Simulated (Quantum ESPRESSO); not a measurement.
# Monolayer T-PbI2, strain +3 %: surface electronic structure, part 2 of 3

Aim: the bands that angle-resolved photoemission would see on monolayer T-PbI2, strain +3 %, and the vacuum level. Spin–orbit coupling is left out of the bands unless a step names it.

Quantum ESPRESSO 7.5; DFT, PBEsol, plane waves, ultrasoft GBRV pseudopotentials, scalar-relativistic.

So far, gap on the k-mesh (eV): step 2 (relaxing the atoms) 2.30.

## Step 3: Self-consistent run

The self-consistent run comes first.

Input file scf.in:

```
&control
  calculation = 'scf'
  prefix = 'pes'
  outdir = './tmp'
  pseudo_dir = './pp'
  tprnfor = .true.
/
&system
  ibrav = 0
  nat = 3
  ntyp = 2
  ecutwfc = 40.0
  ecutrho = 200.0
  occupations = 'smearing'
  nbnd = 23
  smearing = 'fd'
  degauss = 0.00147
/
&electrons
  conv_thr = 1.8e-08
  mixing_beta = 0.3
  electron_maxstep = 120
  mixing_mode = 'local-TF'
/
ATOMIC_SPECIES
I 126.9045 i_pbesol_v1.uspp.F.UPF
Pb 207.2000 pb_pbesol_v1.uspp.F.UPF
CELL_PARAMETERS angstrom
 4.691650200 0.000000000 0.000000000
 -2.345825100 4.063086370 0.000000000
 0.000000000 0.000000000 18.697811840
ATOMIC_POSITIONS crystal
I 0.333333330 0.666666670 0.593932770
Pb 0.000000000 0.000000000 0.500000000
I 0.666666670 0.333333330 0.406067230
K_POINTS automatic
6 6 1 0 0 0
```

On the command line:

```
$ OMP_NUM_THREADS=1 mpirun -n 4 pw.x -nk 4 -in scf.in > scf.out
```

Log:

```text
[banner, memory and clock lines left out]
Program PWSCF v.7.5 starts

          URL

     Message from routine setup:
     using ibrav=0 with symmetry is DISCOURAGED, use correct ibrav instead

     G-vector sticks info

     bravais-lattice index     =            0
     lattice parameter (alat)  =       8.8659  a.u.
     unit-cell volume          =    2405.2990 (a.u.)^3
     number of atoms/cell      =            3
     number of atomic types    =            2
     number of electrons       =        28.00
     number of Kohn-Sham states=           23
     kinetic-energy cutoff     =      40.0000  Ry
     charge density cutoff     =     200.0000  Ry
     scf convergence threshold =      1.8E-08
     mixing beta               =       0.3000
     number of iterations used =            8  local-TF  mixing
     Exchange-correlation= SLA  PW   PSX  PSC
                           (   1   4  10   8   0   0   0)

     celldm(1)=   8.865934  celldm(2)=   0.000000  celldm(3)=   0.000000
     celldm(4)=   0.000000  celldm(5)=   0.000000  celldm(6)=   0.000000

     crystal axes: (cart. coord. in units of alat)
               a(1) = (   1.000000   0.000000   0.000000 )
               a(2) = (  -0.500000   0.866025   0.000000 )
               a(3) = (   0.000000   0.000000   3.985338 )

     reciprocal axes: (cart. coord. in units 2 pi/alat)
               b(1) = (  1.000000  0.577351 -0.000000 )
               b(2) = (  0.000000  1.154701  0.000000 )
               b(3) = (  0.000000 -0.000000  0.250920 )

     PseudoPot. # 1 for I  read from file:
     ./pp/i_pbesol_v1.uspp.F.UPF
     Pseudo is Ultrasoft + core correction, Zval =  7.0
     Generated by new atomic code, or converted to UPF format
     Using radial grid of  893 points,  6 beta functions with:
                l(1) =   0
                l(2) =   0
                l(3) =   1
                l(4) =   1
                l(5) =   2
                l(6) =   2
     Q(r) pseudized with  8 coefficients,  rinner =    1.500   1.500   1.500
                                                       1.500   1.500

     PseudoPot. # 2 for Pb read from file:
     ./pp/pb_pbesol_v1.uspp.F.UPF
     Pseudo is Ultrasoft + core correction, Zval = 14.0
     Generated by new atomic code, or converted to UPF format
     Using radial grid of  899 points,  6 beta functions with:
                l(1) =   0
                l(2) =   0
                l(3) =   1
                l(4) =   1
                l(5) =   2
                l(6) =   2
     Q(r) pseudized with  6 coefficients,  rinner =    1.000   1.000   1.000
                                                       1.000   1.000

     atomic species   valence    mass     pseudopotential
     I                 7.00   126.90450     I ( 1.00)
     Pb               14.00   207.20000     Pb( 1.00)

     12 Sym. Ops., with inversion, found

   Cartesian axes

     site n.     atom                  positions (alat units)
         1        I      tau(   1) = (  -0.0000000   0.5773500   2.3670228  )
         2        Pb     tau(   2) = (   0.0000000   0.0000000   1.9926690  )
         3        I      tau(   3) = (   0.5000000   0.2886750   1.6183152  )

     number of k points=     7  Fermi-Dirac smearing, width (Ry)=  0.0015
                       cart. coord. in units 2pi/alat
        k(    1) = (   0.0000000   0.0000000   0.0000000), wk =   0.0555556
        k(    2) = (   0.0000000   0.1924502   0.0000000), wk =   0.3333333
        k(    3) = (   0.0000000   0.3849004   0.0000000), wk =   0.3333333
        k(    4) = (   0.0000000  -0.5773505   0.0000000), wk =   0.1666667
        k(    5) = (   0.1666667   0.2886753   0.0000000), wk =   0.3333333
        k(    6) = (   0.1666667   0.4811254   0.0000000), wk =   0.6666667
        k(    7) = (   0.3333333   0.5773505   0.0000000), wk =   0.1111111

     Dense  grid:   114735 G-vectors     FFT dimensions: (  40,  40, 160)

     Smooth grid:    82193 G-vectors     FFT dimensions: (  36,  36, 144)

     Check: negative core charge=   -0.000004

     Initial potential from superposition of free atoms

     starting charge      27.9977, renormalised to      28.0000

     negative rho (up, down):  1.818E-02 0.000E+00
     Starting wfcs are   17 randomized atomic wfcs +    6 random wfcs

     per-process dynamical memory:    78.2 Mb

     Self-consistent Calculation

     iteration #  1     ecut=    40.00 Ry     beta= 0.30
     Davidson diagonalization with overlap
     ethr =  1.00E-02,  avg # of iterations =  9.0

     Threshold (ethr) on eigenvalues was too large:
     Diagonalizing with lowered threshold

     Davidson diagonalization with overlap
     ethr =  1.83E-04,  avg # of iterations =  4.1

     negative rho (up, down):  1.775E-02 0.000E+00

     total energy              =    -294.28452129 Ry
     estimated scf accuracy    <       0.04991096 Ry

     iteration #  2     ecut=    40.00 Ry     beta= 0.30
     Davidson diagonalization with overlap
     ethr =  1.78E-04,  avg # of iterations =  1.0

     negative rho (up, down):  1.665E-02 0.000E+00

     total energy              =    -294.27183671 Ry
     estimated scf accuracy    <       0.03153386 Ry

     iteration #  3     ecut=    40.00 Ry     beta= 0.30
     Davidson diagonalization with overlap
     ethr =  1.13E-04,  avg # of iterations =  2.0

     negative rho (up, down):  1.816E-02 0.000E+00

     total energy              =    -294.27633330 Ry
     estimated scf accuracy    <       0.00110812 Ry

     iteration #  4     ecut=    40.00 Ry     beta= 0.30
     Davidson diagonalization with overlap
     ethr =  3.96E-06,  avg # of iterations =  7.9

     negative rho (up, down):  1.939E-02 0.000E+00

     total energy              =    -294.27631907 Ry
     estimated scf accuracy    <       0.00021763 Ry

     iteration #  5     ecut=    40.00 Ry     beta= 0.30
     Davidson diagonalization with overlap
     ethr =  7.77E-07,  avg # of iterations =  4.1

     negative rho (up, down):  1.934E-02 0.000E+00

     total energy              =    -294.27638905 Ry
     estimated scf accuracy    <       0.00005035 Ry

     iteration #  6     ecut=    40.00 Ry     beta= 0.30
     Davidson diagonalization with overlap
     ethr =  1.80E-07,  avg # of iterations =  4.6

     negative rho (up, down):  1.924E-02 0.000E+00

     total energy              =    -294.27639910 Ry
     estimated scf accuracy    <       0.00002115 Ry

     iteration #  7     ecut=    40.00 Ry     beta= 0.30
     Davidson diagonalization with overlap
     ethr =  7.55E-08,  avg # of iterations =  2.3

     negative rho (up, down):  1.837E-02 0.000E+00

     total energy              =    -294.27639129 Ry
     estimated scf accuracy    <       0.00000948 Ry

     iteration #  8     ecut=    40.00 Ry     beta= 0.30
     Davidson diagonalization with overlap
     ethr =  3.38E-08,  avg # of iterations =  2.0

     negative rho (up, down):  1.817E-02 0.000E+00

     total energy              =    -294.27639140 Ry
     estimated scf accuracy    <       0.00000295 Ry

     iteration #  9     ecut=    40.00 Ry     beta= 0.30
     Davidson diagonalization with overlap
     ethr =  1.05E-08,  avg # of iterations =  2.9

     negative rho (up, down):  1.781E-02 0.000E+00

     total energy              =    -294.27639106 Ry
     estimated scf accuracy    <       0.00000153 Ry

     iteration # 10     ecut=    40.00 Ry     beta= 0.30
     Davidson diagonalization with overlap
     ethr =  5.46E-09,  avg # of iterations =  2.0

     negative rho (up, down):  1.777E-02 0.000E+00

     total energy              =    -294.27639134 Ry
     estimated scf accuracy    <       0.00000008 Ry

     iteration # 11     ecut=    40.00 Ry     beta= 0.30
     Davidson diagonalization with overlap
     ethr =  2.78E-10,  avg # of iterations =  5.6

     negative rho (up, down):  1.771E-02 0.000E+00

     total energy              =    -294.27639145 Ry
     estimated scf accuracy    <       0.00000004 Ry

     iteration # 12     ecut=    40.00 Ry     beta= 0.30
     Davidson diagonalization with overlap
     ethr =  1.35E-10,  avg # of iterations =  1.3

     negative rho (up, down):  1.770E-02 0.000E+00

     End of self-consistent calculation

          k = 0.0000 0.0000 0.0000 ( 10205 PWs)   bands (ev):

   -18.7384 -18.7384 -18.7344 -18.7172 -18.7172 -14.7301 -14.1503  -9.3822
    -3.8550  -3.8550  -3.7264  -3.6012  -3.6012  -3.4108  -0.6569   0.4204
     0.4204   2.6651   3.0607   3.4486   4.4831   4.7717   4.7717

          k = 0.0000 0.1925 0.0000 ( 10257 PWs)   bands (ev):

   -18.7482 -18.7376 -18.7320 -18.7177 -18.7144 -14.6211 -14.0983  -9.5407
    -4.6216  -4.1829  -4.0474  -3.6949  -3.5237  -3.0283  -0.1142   0.5899
     0.7077   3.0317   3.1661   3.8000   3.9723   4.7503   4.8410

          k = 0.0000 0.3849 0.0000 ( 10276 PWs)   bands (ev):

   -18.7677 -18.7372 -18.7285 -18.7172 -18.7075 -14.3575 -14.0124  -9.9088
    -5.4065  -4.5920  -4.4548  -3.6390  -3.5593  -3.2267   0.2206   1.1528
     1.4699   3.0912   3.6633   3.9523   4.6213   4.8510   5.4183

          k = 0.0000-0.5774 0.0000 ( 10300 PWs)   bands (ev):

   -18.7773 -18.7374 -18.7279 -18.7159 -18.7037 -14.1685 -14.0094 -10.1192
    -5.7094  -4.7555  -4.5184  -3.6228  -3.5965  -3.4540   0.3211   1.3066
     1.6980   2.8932   4.6857   4.6975   4.8981   5.1309   5.6384

          k = 0.1667 0.2887 0.0000 ( 10267 PWs)   bands (ev):

   -18.7598 -18.7401 -18.7284 -18.7179 -18.7099 -14.4328 -14.0283  -9.8073
    -5.0601  -4.9052  -4.1596  -3.7982  -3.5560  -2.9881   0.4426   0.8575
     1.1940   3.3270   3.5452   3.8376   4.1582   4.5339   5.1980

          k = 0.1667 0.4811 0.0000 ( 10300 PWs)   bands (ev):

   -18.7699 -18.7436 -18.7259 -18.7162 -18.7068 -14.1833 -13.9937 -10.1098
    -5.5314  -5.0841  -4.6145  -3.7945  -3.5676  -3.0907   0.7957   1.1720
     1.5902   3.3022   4.2586   4.5535   4.6167   5.0899   5.5624

          k = 0.3333 0.5774 0.0000 ( 10311 PWs)   bands (ev):

   -18.7586 -18.7586 -18.7235 -18.7121 -18.7121 -14.0371 -14.0371 -10.2120
    -5.3651  -5.3651  -5.0152  -3.6891  -3.6891  -2.9587   1.2722   1.2722
     1.5928   4.0417   4.3850   4.3850   4.8928   5.4527   5.4527

     the Fermi energy is    -1.9165 ev

!    total energy              =    -294.27639145 Ry
     estimated scf accuracy    <          2.3E-09 Ry
     smearing contrib. (-TS)   =       0.00000000 Ry
     internal energy E=F+TS    =    -294.27639145 Ry

     The total energy is F=E-TS. E is the sum of the following terms:
     one-electron contribution =    -528.19593404 Ry
     hartree contribution      =     271.66336492 Ry
     xc contribution           =    -158.73051016 Ry
     ewald contribution        =     120.98668783 Ry

     convergence has been achieved in  12 iterations

     negative rho (up, down):  1.770E-02 0.000E+00

     Forces acting on atoms (cartesian axes, Ry/au):

     atom    1 type  1   force =     0.00000000   -0.00000000    0.00162461
     atom    2 type  2   force =    -0.00000000    0.00000000    0.00000000
     atom    3 type  1   force =     0.00000000    0.00000000   -0.00162461

     Total force =     0.002298     Total SCF correction =     0.000046

     XML data file, charge density, pseudopotentials, collected wavefunctions

                                        0.00s GPU  (     123 calls)
```

It took 42 s on 4 MPI ranks of Intel Xeon at 2.70GHz, shared host.

This step gave:

```
free energy  : -4003.8343 eV
Fermi energy : -1.917 eV
```

## Step 4: Planar potential and vacuum level

pp.x writes the bare plus Hartree potential and average.x takes its planar mean, whose flat part in the vacuum is the vacuum level.

Input file pp.in:

```
&inputpp
  prefix = 'pes'
  outdir = './tmp'
  filplot = 'v.dat'
  plot_num = 11
/
```

Input file average.in:

```
1
v.dat
1.0
400
3
3.779
```

On the command line:

```
$ OMP_NUM_THREADS=1 pp.x -in pp.in > pp.out
$ OMP_NUM_THREADS=1 average.x < average.in > average.out
```

Log:

```text
[banner, memory and clock lines left out]
Program POST-PROC v.7.5 starts

          URL

     ./tmp/pes.save/

     IMPORTANT: XC functional enforced from input :
     Exchange-correlation= PBESOL
                           (   1   4  10   8   0   0   0)
     Any further DFT definition will be discarded
     Please, verify this is what you really want

     G-vector sticks info

     Check: negative core charge=   -0.000004

     negative rho (up, down):  1.770E-02 0.000E+00

     Calling punch_plot, plot_num =  11
     Writing data to file  v.dat
     Message from routine chdens:
     namelist plot not found or invalid, exiting
```

Elapsed: 5 s, on 1 MPI rank.

This step gave:

```
ionisation potential, upper face                                    : 6.457 eV
upper vacuum level less the lowest empty level (Kohn–Sham affinity) : 4.155 eV
ionisation potential, lower face                                    : 6.457 eV
```

From the valence-band maximum. The planar mean, electrostatic potential by z:

z (Å), planar mean, electrostatic potential (eV) and a bar from the least value:
```
      0.0       6.46 ##############################
      0.5       6.46 ##############################
      1.0       6.46 ##############################
      1.5       6.46 ##############################
      2.0       6.46 ##############################
      2.5       6.46 ##############################
      3.0       6.46 ##############################
      3.5       6.46 ##############################
      4.0       6.46 ##############################
      4.5       6.45 ##############################
      5.0       6.44 ##############################
      5.5       6.37 ##############################
      6.0       6.08 #############################
      6.5       4.79 ##########################
      7.0      -0.83 ##############
      7.5      -6.93 
      8.0      -4.86 #####
      8.5      -0.95 ##############
      9.0      -4.60 ######
      9.5      -5.82 ###
     10.0      -1.91 ############
     10.5      -2.66 ##########
     11.0      -7.14 
     11.5      -3.86 #######
     12.0       3.32 #######################
     12.5       5.77 ############################
     13.0       6.30 ##############################
     13.5       6.42 ##############################
     14.0       6.45 ##############################
     14.5       6.45 ##############################
     15.0       6.46 ##############################
     15.5       6.46 ##############################
     16.0       6.46 ##############################
     16.5       6.46 ##############################
     17.0       6.46 ##############################
     17.5       6.46 ##############################
     18.0       6.46 ##############################
     18.5       6.46 ##############################
```

(Part 2 of 3 ends here.)

[Logs are printed without paths, hosts, clocks, repeated set-up lines and the standing remarks that a program may print on its own settings, such as how far it seeks lower states.]

[Hosts, paths, dates, database ids (printed as entryN), source tags and the programs' standing remarks are cut or masked in the printed files.]

[Maps of the electrostatic potential energy from the unnamed code leave out the sawtooth potential of an applied field or a dipole correction, so their vacuum need not be flat; work functions include it.]
